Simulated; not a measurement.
# CdNi3N (Pm-3m): Grüneisen parameters

Aim: how the phonons of CdNi3N (Pm-3m) shift with volume, and the thermal expansion that follows.

Main program and level: unnamed code; DFT PBEsol, scalar-relativistic, plane waves, PAW; PAW set soft_1.

## 1. Set-up

It takes space group Pm-3m (No. 221, cubic). The conventional cell has a = 3.797 Å, b = 3.797 Å, c = 3.797 Å, α = 90.00°, β = 90.00°, γ = 90.00°. Nearest to Cd lie 12 Ni at 2.68 Å. Nearest to Ni lie 2 N at 1.90 Å. N has 6 Ni at 1.90 Å nearest. Farther neighbours and most contacts between anions are not listed.

## 2. The dispersion

The cell comes from relaxations at this level that are not shown. Stability and thermal properties need the whole zone. Linear response on a 2×2×2 q mesh gives force constants as far as a supercell of that size would.

Input file input.yaml:

```yaml
crystal:
  lattice:
    - [3.7969817204, 0.0, 0.0]
    - [0.0, 3.7969817204, 0.0]
    - [0.0, 0.0, 3.7969817204]
  atoms:
    - { symbol: Cd, position: [0.0, 0.0, 0.0] }
    - { symbol: Ni, position: [0.0, 0.5, 0.5] }
    - { symbol: Ni, position: [0.5, 0.0, 0.5] }
    - { symbol: Ni, position: [0.5, 0.5, 0.0] }
    - { symbol: "N", position: [0.5, 0.5, 0.5] }
kpoints:
  mp_grid: { grid: [12, 12, 12] }
hamiltonian:
  xc: pbesol
  pseudopotentials: { kind: paw, paw: { folder: soft_1 }, xc_functional: pbe }
scf:
  occupations: { method: methfessel_paxton, width: 0.2 }
output:
  eigenvalues: true
phonons:
  method: dfpt
  qmesh: [2, 2, 2]
  temperatures: { t_max: 1000, t_step: 50 }
  qpath:
    path:
      - [[0.0, 0.0, 0.0], [0.0, 0.5, 0.0], [0.5, 0.5, 0.0], [0.0, 0.0, 0.0], [0.5, 0.5, 0.5], [0.0, 0.5, 0.0]]
      - [[0.5, 0.5, 0.5], [0.5, 0.5, 0.0]]
    npoints: 10
```

Started as:

```bash
$ dft run input.yaml --threads 4 --pin off --max-ram 10240MiB --backend cpu --events-out ev --progress --plain --runs-dir out
```

Numbers of over 12 decimals in the logs are rounded to 6 here.

Output:

```text
Engine: dft, aarch64-unknown-linux-gnu
Pseudopotentials: kind: paw
Pseudopotential: Cd, paw, valence charge 20, recommended cutoff 420 eV (normal), soft_1/Cd.paw
Pseudopotential: Ni, paw, valence charge 18, recommended cutoff 420 eV (normal), soft_1/Ni.paw
Pseudopotential: N, paw, valence charge 5, recommended cutoff 420 eV (normal), soft_1/N.paw
Functional definition: PBEsol
  exchange = pbesol_x
  correlation = pbesol_c
Crystal: 5 atoms, lattice volume = 54.741 Å³
Basis set: ecut = 420 eV, 1045 PW (Γ), exchange–correlation on 54×54×54 points (8 copies of the dense FFT grid, shifted against one another)
Bands: 48, of which v1, the nominal top of the filled ones, is band 40 counted from 1 (39 counted from 0)
Symmetry: 48 space group operations
k-points: 84 of 1728
Non-local potential: Cd, projectors of the file, l = 0: 3, l = 1: 2, l = 2: 2, l = 3: 1
Non-local potential: Ni, projectors of the file, l = 0: 3, l = 1: 2, l = 2: 3, l = 3: 1
Non-local potential: N, projectors of the file, l = 0: 2, l = 1: 2, l = 2: 1
PAW form: soft (Blöchl's): semilocal exchange-correlation on the pseudo side does not see the compensation charge
PAW frozen core: Cd, regenerated for the run's functional, and the local potential with it (the file was generated under x = pbe(κ = 0.804, μ = 0.219515), c = pbe(β = 0.066725))
PAW frozen core: Ni, regenerated for the run's functional, and the local potential with it (the file was generated under x = pbe(κ = 0.804, μ = 0.219515), c = pbe(β = 0.066725))
PAW frozen core: N, regenerated for the run's functional, and the local potential with it (the file was generated under x = pbe(κ = 0.804, μ = 0.219515), c = pbe(β = 0.066725))
PAW one-centre angular grid: Cd, 590 points (default); XC on 64 Gauss nodes
PAW one-centre angular grid: Ni, 590 points (default); XC on 64 Gauss nodes
PAW one-centre angular grid: N, 110 points (default); XC on 64 Gauss nodes
Initial density: superposition of atomic densities (chi_scale 0.1, normalization cell, long waves kept (reshape's long-wave potential 0.01 eV rms))
Initial wavefunctions: pseudopotential atomic-orbital guess
Functional: x = pbesol(κ = 0.804, μ = 0.123457), c = pbesol(β = 0.046)
SCF iter   1: F=—  HF=-25979.378728 eV  |F-HF|=—  |Δ(HF+E_count)|=         —  Δρ=1.12e-1  dr2=5.22e0  ethr=3.10e-3  ⟨swp⟩=5.7  Hψ=12681  notcnv=0
preconditioner: auto → Kerker (q_TF=auto, 2.900 Å⁻¹)  [metal: Δε(μ)=0.011 eV  Ē_g=10.371 eV  σ=0.200 eV  W_gap=0.04  n_scr=26 (ndim 8)  ℏωp=34.4 eV  f_vac=0.000  D(μ)=2.18/eV (n_scr^D=18)]
SCF iter   2: F=—  HF=-25978.597344 eV  |F-HF|=—  |Δ(HF+E_count)|=   7.81e-1  S|Δr|=    0.00e0  Δρ=4.86e-2  dr2=1.18e0  ethr=3.10e-3  ⟨swp⟩=2.1  Hψ=5683  notcnv=0  defer=208
SCF iter   3: F=—  HF=-25978.310985 eV  |F-HF|=—  |Δ(HF+E_count)|=   2.86e-1  S|Δr|=    0.00e0  Δρ=1.62e-2  dr2=1.67e-1  ethr=1.50e-3  ⟨swp⟩=2.0  Hψ=5479  notcnv=0  defer=208
SCF iter   4: F=—  HF=-25978.281106 eV  |F-HF|=—  |Δ(HF+E_count)|=   2.99e-2  S|Δr|=    0.00e0  Δρ=4.73e-3  dr2=7.12e-3  ethr=2.11e-4  ⟨swp⟩=1.0  Hψ=4716  notcnv=0  defer=202
SCF iter   5: F=—  HF=-25978.281731 eV  |F-HF|=—  |Δ(HF+E_count)|=   6.25e-4  S|Δr|=    0.00e0  Δρ=9.47e-4  dr2=5.70e-4  ethr=9.01e-6  ⟨swp⟩=2.0  Hψ=7154  notcnv=0  defer=202
SCF iter   6: F=—  HF=-25978.281559 eV  |F-HF|=—  |Δ(HF+E_count)|=   1.72e-4  S|Δr|=    0.00e0  Δρ=3.22e-4  dr2=5.07e-5  ethr=7.21e-7  ⟨swp⟩=2.0  Hψ=5664  notcnv=0  defer=202
SCF iter   7: F=—  HF=-25978.281569 eV  |F-HF|=—  |Δ(HF+E_count)|=   9.94e-6  S|Δr|=    0.00e0  Δρ=1.04e-4  dr2=8.31e-6  ethr=6.42e-8  ⟨swp⟩=2.5  Hψ=6768  notcnv=0  defer=202
SCF iter   8: F=—  HF=-25978.281551 eV  |F-HF|=—  |Δ(HF+E_count)|=   1.80e-5  S|Δr|=    0.00e0  Δρ=3.57e-5  dr2=5.33e-7  ethr=1.05e-8  ⟨swp⟩=2.0  Hψ=5245  notcnv=0  defer=202
SCF iter   9: F=—  HF=-25978.281553 eV  |F-HF|=—  |Δ(HF+E_count)|=   1.50e-6  S|Δr|=    0.00e0  Δρ=1.51e-5  dr2=1.30e-7  ethr=6.74e-10  ⟨swp⟩=2.0  Hψ=6109  notcnv=0  defer=202
SCF iter  10: F=—  HF=-25978.281553 eV  |F-HF|=—  |Δ(HF+E_count)|=   3.66e-8  S|Δr|=    0.00e0  Δρ=2.51e-6  dr2=3.95e-9  ethr=1.65e-10  ⟨swp⟩=2.0  Hψ=5451  notcnv=0  defer=202
SCF iter  11: F=—  HF=-25978.281553 eV  |F-HF|=—  |Δ(HF+E_count)|=   1.31e-9  S|Δr|=    0.00e0  Δρ=1.28e-6  dr2=1.03e-9  ethr=5.00e-12  ⟨swp⟩=2.0  Hψ=7046  notcnv=0  defer=202
SCF iter  12: F=—  HF=-25978.281553 eV  |F-HF|=—  |Δ(HF+E_count)|=  1.46e-10  S|Δr|=    0.00e0  Δρ=4.48e-7  dr2=9.93e-11  ethr=1.31e-12  ⟨swp⟩=2.0  Hψ=4556  notcnv=0  defer=202
SCF iter  13: F=—  HF=-25978.281553 eV  |F-HF|=—  |Δ(HF+E_count)|=  3.27e-11  S|Δr|=    0.00e0  Δρ=1.62e-7  dr2=1.51e-11  ethr=1.00e-12  ⟨swp⟩=1.0  Hψ=3825  notcnv=0  defer=202
SCF iter  14: F=-25978.281553 eV  HF=-25978.281553 eV  |F-HF|=0.00e0  |Δ(HF+E_count)|=  3.64e-12  S|Δr|=    0.00e0  Δρ=3.58e-8  dr2=5.34e-13  ethr=1.00e-12  ⟨swp⟩=10.6  Hψ=20620  notcnv=0
SCF 1 converged in 14 iterations: F = -25978.281553 eV  dr2 = 5.34e-13
  greatest PAW one-centre occupation: 1.001 electrons in one spin orbital (limit 2), on the Ni atom at site 1 (counted from 0), in its partial waves of l = 1
phonons: the bands overlap, so this run is a metal and interpolates without the dipole-dipole term. If the crystal is really an insulator or semiconductor, its LO-TO splitting is missing
NSCF: frozen V_eff on 84 k-points
WARN: eigensolver did not converge (k=62): 1 band(s) unlocked after 20 sweeps at ethr=1.66e-12 eV (storage-precision floor; scheduled 1.00e-12 eV) (lowest unlocked band 47, counted from 0; max residual 6.32e-5 eV among the unlocked bands, 6.32e-5 eV over every band; other slots of this pass that fall short are told together in one closing line; warning suppressed until the next SCF loop or pass starts)
WARN: eigensolver did not converge in 2 slots of this pass, the one above among them; of largest residual over every band (k=62): 1 band(s) unlocked (lowest unlocked band 47, counted from 0; max residual 6.32e-5 eV among the unlocked bands, 6.32e-5 eV over every band); of lowest unlocked band (k=62): band 47
NSCF: frozen V_eff on 343 k-points
DFPT response loops at q = (0, 0, 0) (fractional): preconditioner auto → Kerker (q_TF=auto, 2.900 Å⁻¹) (partly filled bands, converged f_vac=0.000); β = 1.00, the filter's whole step (`scf.mixing.beta` (0.50) is not read by the response loops under this deck's `scf.mixing.preconditioner`; to damp them name `kerker` or `kerker_dos`, under which they read `scf.mixing.beta`, and type it under 1.00, their step now; both keys bind the ground state too); Broyden in place of MSR1
NSCF: frozen V_eff on 686 k-points
DFPT response loops at q = (0, 0, -0.5) (fractional): mixed as the last ones told, above
NSCF: frozen V_eff on 686 k-points
DFPT response loops at q = (0, -0.5, -0.5) (fractional): mixed as the last ones told, above
NSCF: frozen V_eff on 686 k-points
DFPT response loops at q = (-0.5, -0.5, -0.5) (fractional): mixed as the last ones told, above
SCF converged after 14 iterations
Stability not checked: this state was not tested for a lower state beside it, because cold or Methfessel-Paxton smearing, or corrected tetrahedra, fill the levels in a way that the test cannot read (fill_not_monotonic; see scf.lower_state_search)
Free energy (F): -25978.281553 eV
Harris-Foulkes:  -25978.281553 eV  (|F-HF|=0.00e0)
Internal energy: -25978.291771 eV  (E = F + TS)
E sigma→0 (E₀):  -25978.284107 eV
Entropy (-TS):   0.010218 eV (2.044 meV/atom)
Fermi energy:    18.008098 eV
--- Per-component energies (eV) ---
  E_band       = -1142.387970
  E_kinetic    = 1594.474057
  E_local      = -11255.540164  (includes V_loc(G=0)·N_el)
  E_nonlocal   = -184.764953
  E_hartree    = 5893.266807
  E_xc         = -552.606105
  E_vxc        = -709.158828  (∫ρ·V_xc dr)
  E_paw        = -9022.593517  (= ΣΔE_a)
  E_vpaw       = -2373.935561  (= ΣTr[D̂ρ^β])
  E_aug_tail   = 0.003832  (compensation charges beyond the density's cutoff)
  E_ewald      = -12451.493656
  E_core_change = 0.961927  (= ΣΔE_core)
  E_smearing   = 0.010218  (= −TS)
  E_closure    = -0.000000  (closes the sum)
  Σ components = -25978.281553   (vs F -25978.281553, Δ=0.00e0)
--- Band table (eV; the first three rows and the last of 84) ---
  k-point 0: bands = [... 36 lower, 17.3796, 17.3796, 17.3796, 17.6045, 19.4638, 21.8793, 21.8793, 21.8793, ... 4 higher]
  k-point 1: bands = [... 36 lower, 17.3797, 17.3830, 17.3830, 17.5792, 19.5134, 21.4854, 21.9750, 21.9750, ... 4 higher]
  k-point 2: bands = [... 36 lower, 17.3798, 17.3939, 17.3939, 17.5047, 19.6523, 20.8327, 22.2343, 22.2343, ... 4 higher]
  k-point 83: bands = [... 36 lower, 17.0977, 17.4091, 17.4091, 17.4091, 19.1065, 19.1065, 19.1065, 21.2502, ... 4 higher]
--- Phonons (Γ-DFPT): 4 representative perturbations + reference (Σ response iterations 16) ---
  ASR residual: 1.199e-5 → 0.000e0 eV/Å²; symmetrization residual: 4.734e-6 eV/Å²
  ASR residual per site (eV/Å²): 4.58e-6 1.19e-5 1.19e-5 1.19e-5 1.20e-5
  Γ frequencies (cm⁻¹): 0.00 0.00 0.00 151.95 151.95 151.95 178.99 178.99 178.99 230.50 230.50 230.50 524.54 524.54 524.54
--- Phonons (arbitrary-q DFPT): 4 irreducible q on the 2×2×2 mesh ---
  q = [0.0000, 0.0000, 0.0000] (star 1, of the zone-centre solve; hermiticity 6.76e-7, symmetrization 2.82e-12): -0.00 -0.00 0.00 151.95 151.95 151.95 178.99 178.99 178.99 230.50 230.50 230.50 524.54 524.54 524.54
  q = [0.0000, 0.0000, -0.5000] (star 3, 9 solved perturbations in 2646 linear systems a pass and spin channel, the states on 343 of 1728 k-point pairs; hermiticity 1.85e-7, symmetrization 2.45e-12): 100.42 100.42 119.96 119.96 140.35 148.55 178.19 189.74 189.74 198.23 198.23 259.96 526.06 526.06 591.17
  q = [0.0000, -0.5000, -0.5000] (star 3, 9 solved perturbations in 2646 linear systems a pass and spin channel, the states on 343 of 1728 k-point pairs; hermiticity 3.74e-7, symmetrization 3.54e-13): 88.47 88.47 127.83 127.83 142.32 149.01 156.41 177.46 189.48 189.48 217.13 298.35 522.29 580.86 580.86
  q = [-0.5000, -0.5000, -0.5000] (star 1, 4 solved perturbations in 931 linear systems a pass and spin channel, the states on 343 of 1728 k-point pairs; hermiticity 1.70e-7, symmetrization 9.48e-12): -58.09 -58.09 -58.09 157.99 157.99 157.99 193.94 193.94 193.94 226.14 226.14 333.21 588.55 588.55 588.55
  sum rule: each row above includes the acoustic sum rule's correction from the zone centre's row sums; it moved no ω² by more than (0.48 cm⁻¹)²
  mesh force constants: q→R imaginary residual 8.74e-18; ASR residual 1.199e-5 → 0.000e0 eV/Å²; symmetrization residual 1.776e-14 eV/Å²
  interpolated dispersion: 62 rows × 15 modes
  density of states and harmonic sums: on the 16×16×16 q-mesh, interpolated from the force constants of a 2×2×2 supercell (no non-analytic term)
  largest difference from the sums on the solved wave vectors: F 1.47e-1 eV, S 2.04e-4 and C_V 5.67e-5 eV/K
  zero-point energy: 0.223533 eV/cell   skipped modes (ω ≤ 0): 32, of them read as no rigid motion or as one in doubt: 29 (9.155e-2 modes/cell left out, lowest -58.09 cm⁻¹)   left out of the sums: 6.15e-3 of the cell's modes: C_V's classical limit lies that fraction below 3 k_B per atom; for a crystal, a wire or a layer, F and S can be off by more, and a phonons.interpolated_qmesh denser along its periods is the remedy for the sampling
```

It took 9.8 min on 4 threads of Arm Neoverse V2, shared host; peak memory 2.4 GiB.

The column dr2 measures how far the density is from self-consistency, as an energy; F and HF (Harris–Foulkes) agree once it is small.

This run has no spin polarisation, although Ni can carry a moment.

Numbers from this step:

```yaml
volume_per_atom: 10.95 Å³
gap_on_the_k_mesh: 0 eV
sum_rule_residual_before_enforcement: 1.20e-5 eV/Å²
lowest_frequency_on_the_path: -58.09 cm⁻¹
point_group: m-3m
highest_frequency_on_the_path_or_at_a_solved_wavevector: 591.2 cm⁻¹
highest_optical_mode_at_the_zone_centre_no_lo_to_term: 524.5 cm⁻¹
lowest_optical_zone_centre_mode: 151.9 cm⁻¹
lowest_mode_on_the_q_mesh_acoustic_modes_at_gamma_apart: -58.09 cm⁻¹
```

Frequencies (cm⁻¹) solved at each irreducible wavevector; negative means imaginary. Frequencies by wavevector, by row:

| q in reciprocal lattice units | star | mode 1 | mode 2 | mode 3 | mode 4 | mode 13 | mode 14 | mode 15 |
| --- | --- | --- | --- | --- | --- | --- | --- | --- |
| 0 0 0 | 1 | 0 | 0 | 0 | 151.9 | 524.5 | 524.5 | 524.5 |
| 0 0 -0.5 | 3 | 100.4 | 100.4 | 120 | 120 | 526.1 | 526.1 | 591.2 |
| 0 -0.5 -0.5 | 3 | 88.5 | 88.5 | 127.8 | 127.8 | 522.3 | 580.9 | 580.9 |
| -0.5 -0.5 -0.5 | 1 | -58.1 | -58.1 | -58.1 | 158 | 588.5 | 588.5 | 588.5 |

Symmetry leaves 4 wavevectors to solve. The lowest mode among them, the acoustic zeros apart, lies at q = (-0.5, -0.5, -0.5) and is imaginary, 58.1i cm⁻¹, so the energy falls along it.

## 3. Relaxing at another volume, volume ratio 0.97

The volume is scaled by 0.97 and held; symmetry leaves nothing to relax, so this is a single point. The modes can then be followed against volume.

input.yaml, the sections that differ from step 2:

```yaml
crystal:
  lattice:
    - [3.7586257473, 0.0, 0.0]
    - [0.0, 3.7586257473, 0.0]
    - [0.0, 0.0, 3.7586257473]
  atoms:
    - { symbol: Cd, position: [0.0, 0.0, 0.0] }
    - { symbol: Ni, position: [0.0, 0.5, 0.5] }
    - { symbol: Ni, position: [0.5, 0.0, 0.5] }
    - { symbol: Ni, position: [0.5, 0.5, 0.0] }
    - { symbol: "N", position: [0.5, 0.5, 0.5] }
output:
  forces: true
  stress: true
  eigenvalues: true
# kpoints, hamiltonian, scf: as in step 2
# phonons: removed
```

Output:

```text
[...]
Crystal: 5 atoms, lattice volume = 53.099 Å³
Basis set: ecut = 420 eV, 1021 PW (Γ), exchange–correlation on 54×54×54 points (8 copies of the dense FFT grid, shifted against one another)
Bands: 48, of which v1, the nominal top of the filled ones, is band 40 counted from 1 (39 counted from 0)
Symmetry: 48 space group operations
[...]
k-points: 84 of 1728
[...]
k-point 0: bands = [... 36 lower, 18.0692, 18.0692, 18.0692, 18.2950, 20.3125, 22.6398, 22.6398, 22.6398, ... 4 higher]
  k-point 1: bands = [... 36 lower, 18.0693, 18.0727, 18.0727, 18.2684, 20.3610, 22.2555, 22.7400, 22.7400, ... 4 higher]
  k-point 2: bands = [... 36 lower, 18.0695, 18.0840, 18.0840, 18.1898, 20.4988, 21.6120, 23.0110, 23.0110, ... 4 higher]
  k-point 83: bands = [... 36 lower, 17.7703, 18.0944, 18.0944, 18.0944, 19.8850, 19.8850, 19.8850, 22.1206, ... 4 higher]
[key lines of the parts left out:]
SCF converged after 9 iterations
Free energy (F): -25978.247064 eV
Fermi energy:    18.723974 eV
P = ⅓ Tr σ = 6.9306 GPa (69.306 kbar)
```

It took 3.1 s on 4 threads; peak memory 0.46 GiB.

This run has no spin polarisation although its electron count is odd.

This step gave:

- pressure: 6.931 GPa
- volume per atom: 10.62 Å³

## 4. Phonons at the other volume, volume ratio 0.97

The phonons are repeated at this volume on the same k and q meshes.

input.yaml: that of step 3 with these lines changed.

```diff
@@ -19,4 +19,11 @@
 output:
-  forces: true
-  stress: true
   eigenvalues: true
+phonons:
+  method: dfpt
+  qmesh: [2, 2, 2]
+  temperatures: { t_max: 1000, t_step: 50 }
+  qpath:
+    path:
+      - [[0.0, 0.0, 0.0], [0.0, 0.5, 0.0], [0.5, 0.5, 0.0], [0.0, 0.0, 0.0], [0.5, 0.5, 0.5], [0.0, 0.5, 0.0]]
+      - [[0.5, 0.5, 0.5], [0.5, 0.5, 0.0]]
+    npoints: 10
```

Output:

```text
[...]
Crystal: 5 atoms, lattice volume = 53.099 Å³
Basis set: ecut = 420 eV, 1021 PW (Γ), exchange–correlation on 54×54×54 points (8 copies of the dense FFT grid, shifted against one another)
Bands: 48, of which v1, the nominal top of the filled ones, is band 40 counted from 1 (39 counted from 0)
Symmetry: 48 space group operations
k-points: 84 of 1728
[...]
SCF iter   1: F=—  HF=-25979.257929 eV  |F-HF|=—  |Δ(HF+E_count)|=         —  Δρ=1.08e-1  dr2=4.59e0  ethr=3.10e-3  ⟨swp⟩=5.5  Hψ=12651  notcnv=0
[...]
SCF iter  14: F=-25978.247064 eV  HF=-25978.247064 eV  |F-HF|=3.64e-12  |Δ(HF+E_count)|=  1.46e-11  S|Δr|=    0.00e0  Δρ=3.46e-8  dr2=4.54e-13  ethr=1.00e-12  ⟨swp⟩=10.4  Hψ=20618  notcnv=0
SCF 1 converged in 14 iterations: F = -25978.247064 eV  dr2 = 4.54e-13
[...]
NSCF: frozen V_eff on 84 k-points
[...]
SCF converged after 14 iterations
[...]
Free energy (F): -25978.247064 eV
[...]
Internal energy: -25978.257322 eV  (E = F + TS)
E sigma→0 (E₀):  -25978.249629 eV
Entropy (-TS):   0.010258 eV (2.052 meV/atom)
Fermi energy:    18.723972 eV
[...]
--- Band table (eV; the first three rows and the last of 84) ---
  k-point 0: bands = [... 36 lower, 18.0692, 18.0692, 18.0692, 18.2950, 20.3125, 22.6398, 22.6398, 22.6398, ... 4 higher]
  k-point 1: bands = [... 36 lower, 18.0693, 18.0726, 18.0726, 18.2683, 20.3610, 22.2555, 22.7400, 22.7400, ... 4 higher]
  k-point 2: bands = [... 36 lower, 18.0694, 18.0840, 18.0840, 18.1898, 20.4988, 21.6120, 23.0109, 23.0109, ... 4 higher]
  k-point 83: bands = [... 36 lower, 17.7702, 18.0943, 18.0943, 18.0943, 19.8850, 19.8850, 19.8850, 22.1205, ... 4 higher]
[...]
ASR residual: 1.461e-5 → 0.000e0 eV/Å²; symmetrization residual: 2.827e-6 eV/Å²
  ASR residual per site (eV/Å²): 4.35e-6 1.46e-5 1.46e-5 1.46e-5 3.36e-7
[...]
--- Phonons (arbitrary-q DFPT): 4 irreducible q on the 2×2×2 mesh ---
[...]
interpolated dispersion: 62 rows × 15 modes
[...]
```

It took 9.6 min on 4 threads; peak memory 2.4 GiB.

This step gave:

```
sum-rule residual before enforcement                    : 1.46e-5 eV/Å²
lowest frequency on the path                            : -59.63 cm⁻¹
highest frequency on the path or at a solved wavevector : 625.5 cm⁻¹
highest optical mode at the zone centre (no LO-TO term) : 563.6 cm⁻¹
lowest optical zone-centre mode                         : 158.0 cm⁻¹
lowest mode on the q mesh (acoustic modes at Γ apart)   : -59.63 cm⁻¹
```

Frequencies (cm⁻¹) solved at each irreducible wavevector; negative means imaginary. Frequencies by wavevector, by row:

| q in reciprocal lattice units | star | mode 1 | mode 2 | mode 3 | mode 4 | mode 13 | mode 14 | mode 15 |
| --- | --- | --- | --- | --- | --- | --- | --- | --- |
| 0 0 0 | 1 | 0 | 0 | 0 | 158 | 563.6 | 563.6 | 563.6 |
| 0 0 -0.5 | 3 | 104.9 | 104.9 | 124.9 | 124.9 | 565.9 | 565.9 | 625.5 |
| 0 -0.5 -0.5 | 3 | 90.8 | 90.8 | 137.5 | 137.5 | 562.1 | 615.2 | 615.2 |
| -0.5 -0.5 -0.5 | 1 | -59.6 | -59.6 | -59.6 | 162.9 | 622.8 | 622.8 | 622.8 |

The highest optical mode at the zone centre (no LO-TO term) is 563.6 cm⁻¹, +39.1 cm⁻¹ against the base run.

(Continued in part 2 of 2.)

[Logs are printed without paths, hosts, clocks, repeated set-up lines and the standing remarks that a program may print on its own settings, such as how far it seeks lower states.]

[Hosts, paths, dates, database ids (printed as entryN), source tags and the programs' standing remarks are cut or masked in the printed files.]
